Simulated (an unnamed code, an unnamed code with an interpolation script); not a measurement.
**ThSO (P4/nmm): what limits a Wannier interpolation of GW**

Wanted: errors and cost of interpolated bands of ThSO (P4/nmm) under coarser or faulty settings.

Program: the unnamed code. Level of theory: maximally localised Wannier functions, LDA, plane waves, PAW; PAW set soft_1. Results are calculated unless marked as measured.

## (1) Set-up

Symmetry: P4/nmm, No. 129, tetragonal system. The conventional cell has a = 3.963 Å, b = 3.963 Å, c = 6.746 Å, α = 90.00°, β = 90.00°, γ = 90.00°. Nearest to Th lie 4 O at 2.40 Å and 6 S at 2.99 to 3.73 Å. S has 6 Th at 2.99 to 3.73 Å nearest. Nearest to O lie 4 Th at 2.40 Å. Farther neighbours and most contacts between anions are not listed.

The cell and positions come from the Crystallography Open Database and are kept as given unless a step says otherwise. Spin-orbit coupling is left out unless a step names it.

## (2) Wannier model on 8×8×8

Localised functions give a small Hamiltonian that interpolates between mesh points at no cost.

File input.yaml:

```yaml
crystal:
  lattice:
    - [3.963, 0.0, 0.0]
    - [0.0, 3.963, 0.0]
    - [0.0, 0.0, 6.746]
  atoms:
    - { symbol: Th, position: [0.0, 0.5, 0.2] }
    - { symbol: Th, position: [0.5, 0.0, 0.8] }
    - { symbol: S, position: [0.0, 0.5, 0.647] }
    - { symbol: S, position: [0.5, 0.0, 0.353] }
    - { symbol: O, position: [0.0, 0.0, 0.0] }
    - { symbol: O, position: [0.5, 0.5, 0.0] }
kpoints:
  mp_grid: { grid: [4, 4, 4] }
hamiltonian:
  xc: lda
  pseudopotentials: { kind: paw, paw: { folder: soft_1 }, xc_functional: pbe }
scf:
  occupations: { method: fixed }
  n_extra_bands: 56
output:
  wannier:
    kmesh: [8, 8, 8]
    projections:
      - { species: O, l: p, shell: 2 }
      - { species: S, l: p, shell: 3 }
      - { species: Th, l: f, shell: 5 }
    minimise: true
    write_hr: true
    seedname: w
    conv_tol: 1.0e-06
    max_iter: 20000
    stability_check: false
    disentanglement:
      window: [6.35, 19.54]
      frozen_window: [6.35, 15.62]
      conv_tol: 1.0e-08
```

On the command line:

```sh
dft run input.yaml --threads 8 --pin off --max-ram 18432MiB --backend cpu --events-out ev --progress --plain --runs-dir out
```

Numbers of over 12 decimals in the logs are rounded to 6 here.

The program printed:

```text
Th: projections on atomic orbitals take those of the free atom [Xe 4f14 5d10] 5f0 6s2 6p6 6d2 7s2, of charge +0.00 (hamiltonian.pseudopotentials.projection_atoms); the dataset's partial waves leave at most 9.7e-5 of an orbital's norm unspanned inside its sphere
scf.n_extra_bands = 56 over 24 filled bands (N_el = 48.0): the run solves 80 bands
Engine: dft, x86_64-unknown-linux-gnu
Pseudopotentials: kind: paw
Pseudopotential: Th, paw, valence charge 12, recommended cutoff 420 eV (normal), soft_1/Th.paw
Pseudopotential: S, paw, valence charge 6, recommended cutoff 420 eV (normal), soft_1/S.paw
Pseudopotential: O, paw, valence charge 6, recommended cutoff 420 eV (normal), soft_1/O.paw
Functional definition: SPW92
  exchange = slater_x
  correlation = pw_c
Crystal: 6 atoms, lattice volume = 105.948 Å³
Basis set: ecut = 420 eV, 2079 PW (Γ)
Bands: 80, of which v1, the nominal top of the filled ones, is band 24 counted from 1 (23 counted from 0)
Symmetry: 16 space group operations
Space group: P4/nmm (ITA 129), of the structure as read, at distance tolerance 4.7e-5 Å
k-points: 18 of 64
Non-local potential: Th, projectors of the file, l = 0: 3, l = 1: 2, l = 2: 2, l = 3: 3
Non-local potential: S, projectors of the file, l = 0: 2, l = 1: 2, l = 2: 1
Non-local potential: O, projectors of the file, l = 0: 2, l = 1: 2, l = 2: 1
PAW form: soft (Blöchl's): semilocal exchange-correlation on the pseudo side does not see the compensation charge
PAW frozen core: Th, regenerated for the run's functional, and the local potential with it (the file was generated under x = pbe(κ = 0.804, μ = 0.219515), c = pbe(β = 0.066725))
PAW frozen core: S, regenerated for the run's functional, and the local potential with it (the file was generated under x = pbe(κ = 0.804, μ = 0.219515), c = pbe(β = 0.066725))
PAW frozen core: O, regenerated for the run's functional, and the local potential with it (the file was generated under x = pbe(κ = 0.804, μ = 0.219515), c = pbe(β = 0.066725))
PAW one-centre angular grid: Th, 590 points (default); XC on 64 Gauss nodes
PAW one-centre angular grid: S, 110 points (default); XC on 64 Gauss nodes
PAW one-centre angular grid: O, 110 points (default); XC on 64 Gauss nodes
Initial density: superposition of atomic densities (chi_scale 0.1, normalization cell, long waves kept (reshape's long-wave potential 0.11 eV rms))
Initial wavefunctions: pseudopotential atomic-orbital guess
Functional: x = slater, c = lda
SCF iter   1: F=—  HF=-28618.282858 eV  |F-HF|=—  |Δ(HF+E_count)|=         —  Δρ=6.64e-2  dr2=6.92e0  ethr=3.10e-3  ⟨swp⟩=4.2  Hψ=4965  notcnv=0  defer=862
preconditioner: auto → Resta (q_TF=auto, 2.391 Å⁻¹)  ε∞=2.3  [insulator: Δε(μ)=0.719 eV  Ē_g=20.745 eV  n_scr=20 (ndim 8)  ℏωp=23.9 eV  f_vac=0.000  ε∞_Penn≈2.3]
[...]
Internal energy: -28617.051105 eV  (E = F + TS)
E sigma→0 (E₀):  -28617.051105 eV
Fermi energy:    12.188208 eV
--- Per-component energies (eV) ---
  E_band       = 43.431328
  E_kinetic    = 997.170352
  E_local      = -1742.411955  (includes V_loc(G=0)·N_el)
  E_nonlocal   = 482.864788
  E_hartree    = 612.889287
  E_xc         = -1507.665489
  E_vxc        = -712.370589  (∫ρ·V_xc dr)
  E_paw        = -24433.746597  (= ΣΔE_a)
  E_vpaw       = -207.601258  (= ΣTr[D̂ρ^β])
  E_aug_tail   = 0.001566  (compensation charges beyond the density's cutoff)
  E_ewald      = -3027.134862
  E_core_change = 0.981805  (= ΣΔE_core)
  E_smearing   = -0.000000  (= −TS)
  E_closure    = -0.000000  (closes the sum)
  Σ components = -28617.051105   (vs F -28617.051105, Δ=0.00e0)
--- Band table (eV; the first three rows and the last of 18) ---
  k-point 0: bands = [... 20 lower, 10.2533, 12.0110, 12.0110, 12.1882, 13.0230, 14.4320, 15.0679, 15.2755, ... 52 higher]
  k-point 1: bands = [... 20 lower, 10.5142, 11.6344, 11.7874, 11.7874, 13.2303, 14.2324, 15.0867, 15.3260, ... 52 higher]
  k-point 2: bands = [... 20 lower, 10.9035, 10.9035, 11.4188, 11.4188, 13.7066, 13.7614, 15.1135, 15.3299, ... 52 higher]
  k-point 17: bands = [... 20 lower, 10.9943, 10.9943, 11.0615, 11.0615, 15.1163, 15.1163, 15.1678, 15.1678, ... 52 higher]
Wannier search: line search 1 of at most 20000: gauge-dependent spread (as the search counts it) 8.7886405 Å², largest recent change 1.2e0 Å² against conv_tol 1.0e-6 Å², 0 stops escaped
Wannier search: line search 100 of at most 20000: gauge-dependent spread (as the search counts it) 5.4952587 Å², largest recent change 5.3e-4 Å² against conv_tol 1.0e-6 Å², 0 stops escaped
Wannier search: line search 200 of at most 20000: gauge-dependent spread (as the search counts it) 5.4514667 Å², largest recent change 4.2e-4 Å² against conv_tol 1.0e-6 Å², 0 stops escaped
Wannier search: line search 300 of at most 20000: gauge-dependent spread (as the search counts it) 5.4231896 Å², largest recent change 2.5e-4 Å² against conv_tol 1.0e-6 Å², 0 stops escaped
Wannier search: line search 400 of at most 20000: gauge-dependent spread (as the search counts it) 5.4070014 Å², largest recent change 1.2e-4 Å² against conv_tol 1.0e-6 Å², 0 stops escaped
Wannier search: line search 500 of at most 20000: gauge-dependent spread (as the search counts it) 5.3983772 Å², largest recent change 7.4e-5 Å² against conv_tol 1.0e-6 Å², 0 stops escaped
Wannier search: line search 600 of at most 20000: gauge-dependent spread (as the search counts it) 5.3940659 Å², largest recent change 3.5e-5 Å² against conv_tol 1.0e-6 Å², 0 stops escaped
Wannier search: line search 700 of at most 20000: gauge-dependent spread (as the search counts it) 5.3919276 Å², largest recent change 1.5e-5 Å² against conv_tol 1.0e-6 Å², 0 stops escaped
Wannier search: line search 800 of at most 20000: gauge-dependent spread (as the search counts it) 5.3908709 Å², largest recent change 8.9e-6 Å² against conv_tol 1.0e-6 Å², 0 stops escaped
Wannier search: line search 900 of at most 20000: gauge-dependent spread (as the search counts it) 5.3903619 Å², largest recent change 4.1e-6 Å² against conv_tol 1.0e-6 Å², 0 stops escaped
Wannier search: line search 1000 of at most 20000: gauge-dependent spread (as the search counts it) 5.3901140 Å², largest recent change 1.7e-6 Å² against conv_tol 1.0e-6 Å², 0 stops escaped
[key lines of the parts left out:]
SCF converged after 8 iterations
Free energy (F): -28617.051105 eV
```

It took 34 s on 8 threads of AMD EPYC 7B13 (Zen 3), shared host; peak memory 1.9 GiB.

Numbers from this step:

```yaml
gauge_invariant_spread: 46.23 Å²
diagonal_spread: 0.04890 Å²
off_diagonal_spread: 5.341 Å²
total_spread: 51.62 Å²
least_projectability: 0.3091
localisation_steps: 1071
disentanglement_steps: 305
r_m_s_interpolation_error: 5.58e-4 eV
r_m_s_error_near_the_gap: 7.76e-4 eV
```

Near the gap the model misses directly solved bands by 0.8 meV r.m.s. and by 6 meV at most in the window tested. This tests the starting bands, not the corrections carried with them.

## (3) Wannier model on 4×4×4

input.yaml, as its differences from that of step 2:

```diff
@@ -22,3 +22,3 @@
   wannier:
-    kmesh: [8, 8, 8]
+    kmesh: [4, 4, 4]
     projections:
```

The program printed:

```text
[...]
Crystal: 6 atoms, lattice volume = 105.948 Å³
Basis set: ecut = 420 eV, 2079 PW (Γ)
Bands: 80, of which v1, the nominal top of the filled ones, is band 24 counted from 1 (23 counted from 0)
Symmetry: 16 space group operations
[...]
k-points: 18 of 64
[...]
SCF iter   1: F=—  HF=-28618.282858 eV  |F-HF|=—  |Δ(HF+E_count)|=         —  Δρ=6.64e-2  dr2=6.92e0  ethr=3.10e-3  ⟨swp⟩=4.2  Hψ=4965  notcnv=0  defer=862
[...]
SCF iter   8: F=-28617.051105 eV  HF=-28617.051105 eV  |F-HF|=4.57e-8  |Δ(HF+E_count)|=   3.99e-7  Δρ=8.12e-6  dr2=7.99e-8  ethr=2.08e-10  ⟨swp⟩=12.9  Hψ=11393  notcnv=0
SCF 1 converged in 8 iterations: F = -28617.051105 eV  dr2 = 7.99e-8
[...]
NSCF: frozen V_eff on 22 k-points
[...]
SCF converged after 8 iterations
Free energy (F): -28617.051105 eV
[...]
Internal energy: -28617.051105 eV  (E = F + TS)
E sigma→0 (E₀):  -28617.051105 eV
Fermi energy:    12.188208 eV
[...]
--- Band table (eV; the first three rows and the last of 18) ---
  k-point 0: bands = [... 20 lower, 10.2533, 12.0110, 12.0110, 12.1882, 13.0230, 14.4320, 15.0679, 15.2755, ... 52 higher]
  k-point 1: bands = [... 20 lower, 10.5142, 11.6344, 11.7874, 11.7874, 13.2303, 14.2324, 15.0867, 15.3260, ... 52 higher]
  k-point 2: bands = [... 20 lower, 10.9035, 10.9035, 11.4188, 11.4188, 13.7066, 13.7614, 15.1135, 15.3299, ... 52 higher]
  k-point 17: bands = [... 20 lower, 10.9943, 10.9943, 11.0615, 11.0615, 15.1163, 15.1163, 15.1678, 15.1678, ... 52 higher]
[...]
```

The job ended after 4.7 s (8 threads; peak memory 0.74 GiB).

Numbers from this step:

| Item | Value |
| --- | --- |
| gauge-invariant spread | 42.50 Å² |
| diagonal spread | 0.04867 Å² |
| off-diagonal spread | 4.933 Å² |
| total spread | 47.48 Å² |
| least projectability | 0.3091 |
| localisation steps | 242 |
| disentanglement steps | 106 |
| r.m.s. interpolation error | 0.007989 eV |
| r.m.s. error near the gap | 0.009649 eV |

Near the gap the model misses directly solved bands by 9.6 meV r.m.s. and by 64 meV at most in the window tested. This tests the starting bands, not the corrections carried with them.

Frozen up to 3.43 eV; above it the model need not follow the bands. Electronic bands along the path, in eV, zero at the valence-band top; v1 is the highest filled band, c1 the lowest empty one:

```tsv
point	v4	v3	v2	v1	c1	c2	c3	c4
Γ	-1.93	-0.18	-0.18	0.00	0.83	2.24	2.88	3.09
halfway	-2.13	-1.68	-1.06	-0.61	1.95	2.61	3.10	3.20
X	-2.14	-2.14	-1.46	-1.46	2.79	2.79	3.35	3.35
halfway	-1.56	-1.56	-1.28	-1.28	2.84	2.84	3.03	3.03
M	-1.95	-1.95	-1.26	-1.26	2.74	2.74	3.30	3.30
halfway	-1.89	-1.57	-1.08	-0.73	2.47	3.08	3.11	3.12
Γ	-1.93	-0.18	-0.18	0.00	0.83	2.24	2.88	3.09
halfway	-1.67	-0.55	-0.40	-0.40	1.04	2.04	2.90	3.14
Z	-1.28	-1.28	-0.77	-0.77	1.52	1.57	2.93	3.14
halfway	-1.55	-1.51	-0.98	-0.46	2.21	2.33	3.05	3.06
R	-1.94	-1.94	-1.21	-1.21	2.78	2.78	3.28	3.28
halfway	-1.63	-1.63	-1.33	-1.33	2.88	2.88	3.15	3.15
A	-1.19	-1.19	-1.13	-1.13	2.93	2.93	2.98	2.98
halfway	-2.06	-1.48	-0.99	-0.78	2.69	2.99	3.00	3.01
Z	-1.28	-1.28	-0.77	-0.77	1.52	1.57	2.93	3.14
jump to X	-2.14	-2.14	-1.46	-1.46	2.79	2.79	3.35	3.35
halfway	-2.04	-2.04	-1.32	-1.32	2.79	2.79	3.35	3.35
R	-1.94	-1.94	-1.21	-1.21	2.78	2.78	3.28	3.28
jump to M	-1.95	-1.95	-1.26	-1.26	2.74	2.74	3.30	3.30
halfway	-1.50	-1.50	-1.23	-1.23	2.80	2.80	3.15	3.15
A	-1.19	-1.19	-1.13	-1.13	2.93	2.93	2.98	2.98
```

The same for Kohn-Sham, solved directly:

```tsv
point	v4	v3	v2	v1	c1	c2	c3	c4
Γ	-1.93	-0.18	-0.18	0.00	0.83	2.24	2.88	3.09
X	-2.14	-2.14	-1.46	-1.46	2.79	2.79	3.35	3.35
M	-1.95	-1.95	-1.26	-1.26	2.74	2.74	3.30	3.30
Γ	-1.93	-0.18	-0.18	0.00	0.83	2.24	2.88	3.09
Z	-1.28	-1.28	-0.77	-0.77	1.52	1.57	2.93	3.14
R	-1.94	-1.94	-1.21	-1.21	2.78	2.78	3.28	3.28
A	-1.19	-1.19	-1.13	-1.13	2.93	2.93	2.98	2.98
Z	-1.28	-1.28	-0.77	-0.77	1.52	1.57	2.93	3.14
X	-2.14	-2.14	-1.46	-1.46	2.79	2.79	3.35	3.35
R	-1.94	-1.94	-1.21	-1.21	2.78	2.78	3.28	3.28
M	-1.95	-1.95	-1.26	-1.26	2.74	2.74	3.30	3.30
A	-1.19	-1.19	-1.13	-1.13	2.93	2.93	2.98	2.98
```

## (4) A faulty Wannier input

input.yaml, as its differences from that of step 3:

```diff
@@ -34,4 +34,4 @@
     disentanglement:
-      window: [6.35, 19.54]
-      frozen_window: [6.35, 15.62]
+      window: [-5.83, 7.36]
+      frozen_window: [-5.83, 3.43]
       conv_tol: 1.0e-08
```

The program printed:

```text
Th: projections on atomic orbitals take those of the free atom [Xe 4f14 5d10] 5f0 6s2 6p6 6d2 7s2, of charge +0.00 (hamiltonian.pseudopotentials.projection_atoms); the dataset's partial waves leave at most 9.7e-5 of an orbital's norm unspanned inside its sphere
scf.n_extra_bands = 56 over 24 filled bands (N_el = 48.0): the run solves 80 bands
Engine: dft, x86_64-unknown-linux-gnu
Pseudopotentials: kind: paw
Pseudopotential: Th, paw, valence charge 12, recommended cutoff 420 eV (normal), soft_1/Th.paw
Pseudopotential: S, paw, valence charge 6, recommended cutoff 420 eV (normal), soft_1/S.paw
Pseudopotential: O, paw, valence charge 6, recommended cutoff 420 eV (normal), soft_1/O.paw
Functional definition: SPW92
  exchange = slater_x
  correlation = pw_c
Crystal: 6 atoms, lattice volume = 105.948 Å³
Basis set: ecut = 420 eV, 2079 PW (Γ)
Bands: 80, of which v1, the nominal top of the filled ones, is band 24 counted from 1 (23 counted from 0)
Symmetry: 16 space group operations
Space group: P4/nmm (ITA 129), of the structure as read, at distance tolerance 4.7e-5 Å
k-points: 18 of 64
Non-local potential: Th, projectors of the file, l = 0: 3, l = 1: 2, l = 2: 2, l = 3: 3
Non-local potential: S, projectors of the file, l = 0: 2, l = 1: 2, l = 2: 1
Non-local potential: O, projectors of the file, l = 0: 2, l = 1: 2, l = 2: 1
PAW form: soft (Blöchl's): semilocal exchange-correlation on the pseudo side does not see the compensation charge
PAW frozen core: Th, regenerated for the run's functional, and the local potential with it (the file was generated under x = pbe(κ = 0.804, μ = 0.219515), c = pbe(β = 0.066725))
[...]
NSCF: frozen V_eff on 22 k-points
the Wannier pass solved 22 of the 64 points of its mesh, and has the states at the others by symmetry: states obtained by the crystal's operations at points that were solved too leave a residual of 4.78e-13 eV (read by the count's bands and the next), within 6.67e-6 eV
SCF converged after 8 iterations
Free energy (F): -28617.051105 eV
Harris-Foulkes:  -28617.051105 eV  (|F-HF|=4.57e-8)
Internal energy: -28617.051105 eV  (E = F + TS)
E sigma→0 (E₀):  -28617.051105 eV
Fermi energy:    12.188208 eV
--- Per-component energies (eV) ---
  E_band       = 43.431328
  E_kinetic    = 997.170352
  E_local      = -1742.411955  (includes V_loc(G=0)·N_el)
  E_nonlocal   = 482.864788
  E_hartree    = 612.889287
  E_xc         = -1507.665489
  E_vxc        = -712.370589  (∫ρ·V_xc dr)
  E_paw        = -24433.746597  (= ΣΔE_a)
  E_vpaw       = -207.601258  (= ΣTr[D̂ρ^β])
  E_aug_tail   = 0.001566  (compensation charges beyond the density's cutoff)
  E_ewald      = -3027.134862
  E_core_change = 0.981805  (= ΣΔE_core)
  E_smearing   = -0.000000  (= −TS)
  E_closure    = -0.000000  (closes the sum)
  Σ components = -28617.051105   (vs F -28617.051105, Δ=0.00e0)
--- Band table (eV; the first three rows and the last of 18) ---
  k-point 0: bands = [... 20 lower, 10.2533, 12.0110, 12.0110, 12.1882, 13.0230, 14.4320, 15.0679, 15.2755, ... 52 higher]
  k-point 1: bands = [... 20 lower, 10.5142, 11.6344, 11.7874, 11.7874, 13.2303, 14.2324, 15.0867, 15.3260, ... 52 higher]
  k-point 2: bands = [... 20 lower, 10.9035, 10.9035, 11.4188, 11.4188, 13.7066, 13.7614, 15.1135, 15.3299, ... 52 higher]
  k-point 17: bands = [... 20 lower, 10.9943, 10.9943, 11.0615, 11.0615, 15.1163, 15.1163, 15.1678, 15.1678, ... 52 higher]
Error: output.wannier: at mesh point 0 (counted from 0) output.wannier.disentanglement.window holds 11 states for 26 functions, beside 0 of inner shells that are left out. Raise the window's top, and output.wannier.disentanglement.top_band where it is typed. No Wannier file is written
```

Elapsed: 3.4 s, on 8 threads; peak memory 0.74 GiB.

The self-consistent loop converged; the step after it was not made. The program's words: output.wannier: at mesh point 0 (counted from 0) output.wannier.disentanglement.window holds 11 states for 26 functions, beside 0 of inner shells that are left out. Raise the window's top, and output.wannier.disentanglement.top_band where it is typed. No Wannier file is written

The fault put into this input: windows typed from the Fermi level.

## (5) G0W0: 4×4×4 mesh, 441 empty bands, screening to 150 eV, PAW set soft_1 files

Now the one-shot GW correction: screening in the RPA, then the self-energy of the levels asked for.

This step: G0W0 on LDA, plane waves, PAW; PAW set soft_1.

input.yaml, the sections that differ from step 4:

```yaml
scf:
  occupations: { method: fixed }
gw:
  n_empty_bands: 441
  ecut_chi: 150.0
  qp_bands: [v12, c8]
  screening: { model: contour_deformation }
# crystal, kpoints, hamiltonian: as in step 4
# output: removed
```

The program printed:

```text
[...]
Crystal: 6 atoms, lattice volume = 105.948 Å³
Basis set: ecut = 420 eV, 2079 PW (Γ)
Bands: 30, of which v1, the nominal top of the filled ones, is band 24 counted from 1 (23 counted from 0)
Symmetry: 16 space group operations
[...]
k-points: 18 of 64
[...]
17    24     11.0614   -20.4890     2.6556   -17.3554  0.7600    10.5803    10.5835  root
[...]
17    29     15.3592   -15.9313    -7.6021   -25.8513  0.7397    17.8388    17.6772  root ?
    17    30     15.3592   -15.9313    -7.6021   -25.8513  0.7397    17.8388    17.6772  root ?
    17    31     15.6996   -15.6421    -8.2453   -26.1727  0.7235    18.1814    17.9849  root ?
    17    32     15.6996   -15.6421    -8.2453   -26.1727  0.7235    18.1814    17.9849  root ?
[key lines of the parts left out:]
SCF converged after 8 iterations
Free energy (F): -28617.051105 eV
Fermi energy:    12.188135 eV
```

The job ended after 7.8 min (8 threads; peak memory 3 GiB; 56 min of CPU time).

The G0W0 gap on the mesh is 2.160 eV.

(Continued in part 2 of 2.)

[Paths, hosts, dates, memory and timing lines, banners, echoed tables and standing remarks are left out of the program output.]

[Logs are printed without paths, hosts, clocks, repeated set-up lines and the standing remarks that a program may print on its own settings, such as how far it seeks lower states.]

[Runs of the session that timed out or met a known fault of the program may be left out.]

[Hosts, paths, dates, database ids (printed as entryN), source tags and the programs' standing remarks are cut or masked in the printed files.]
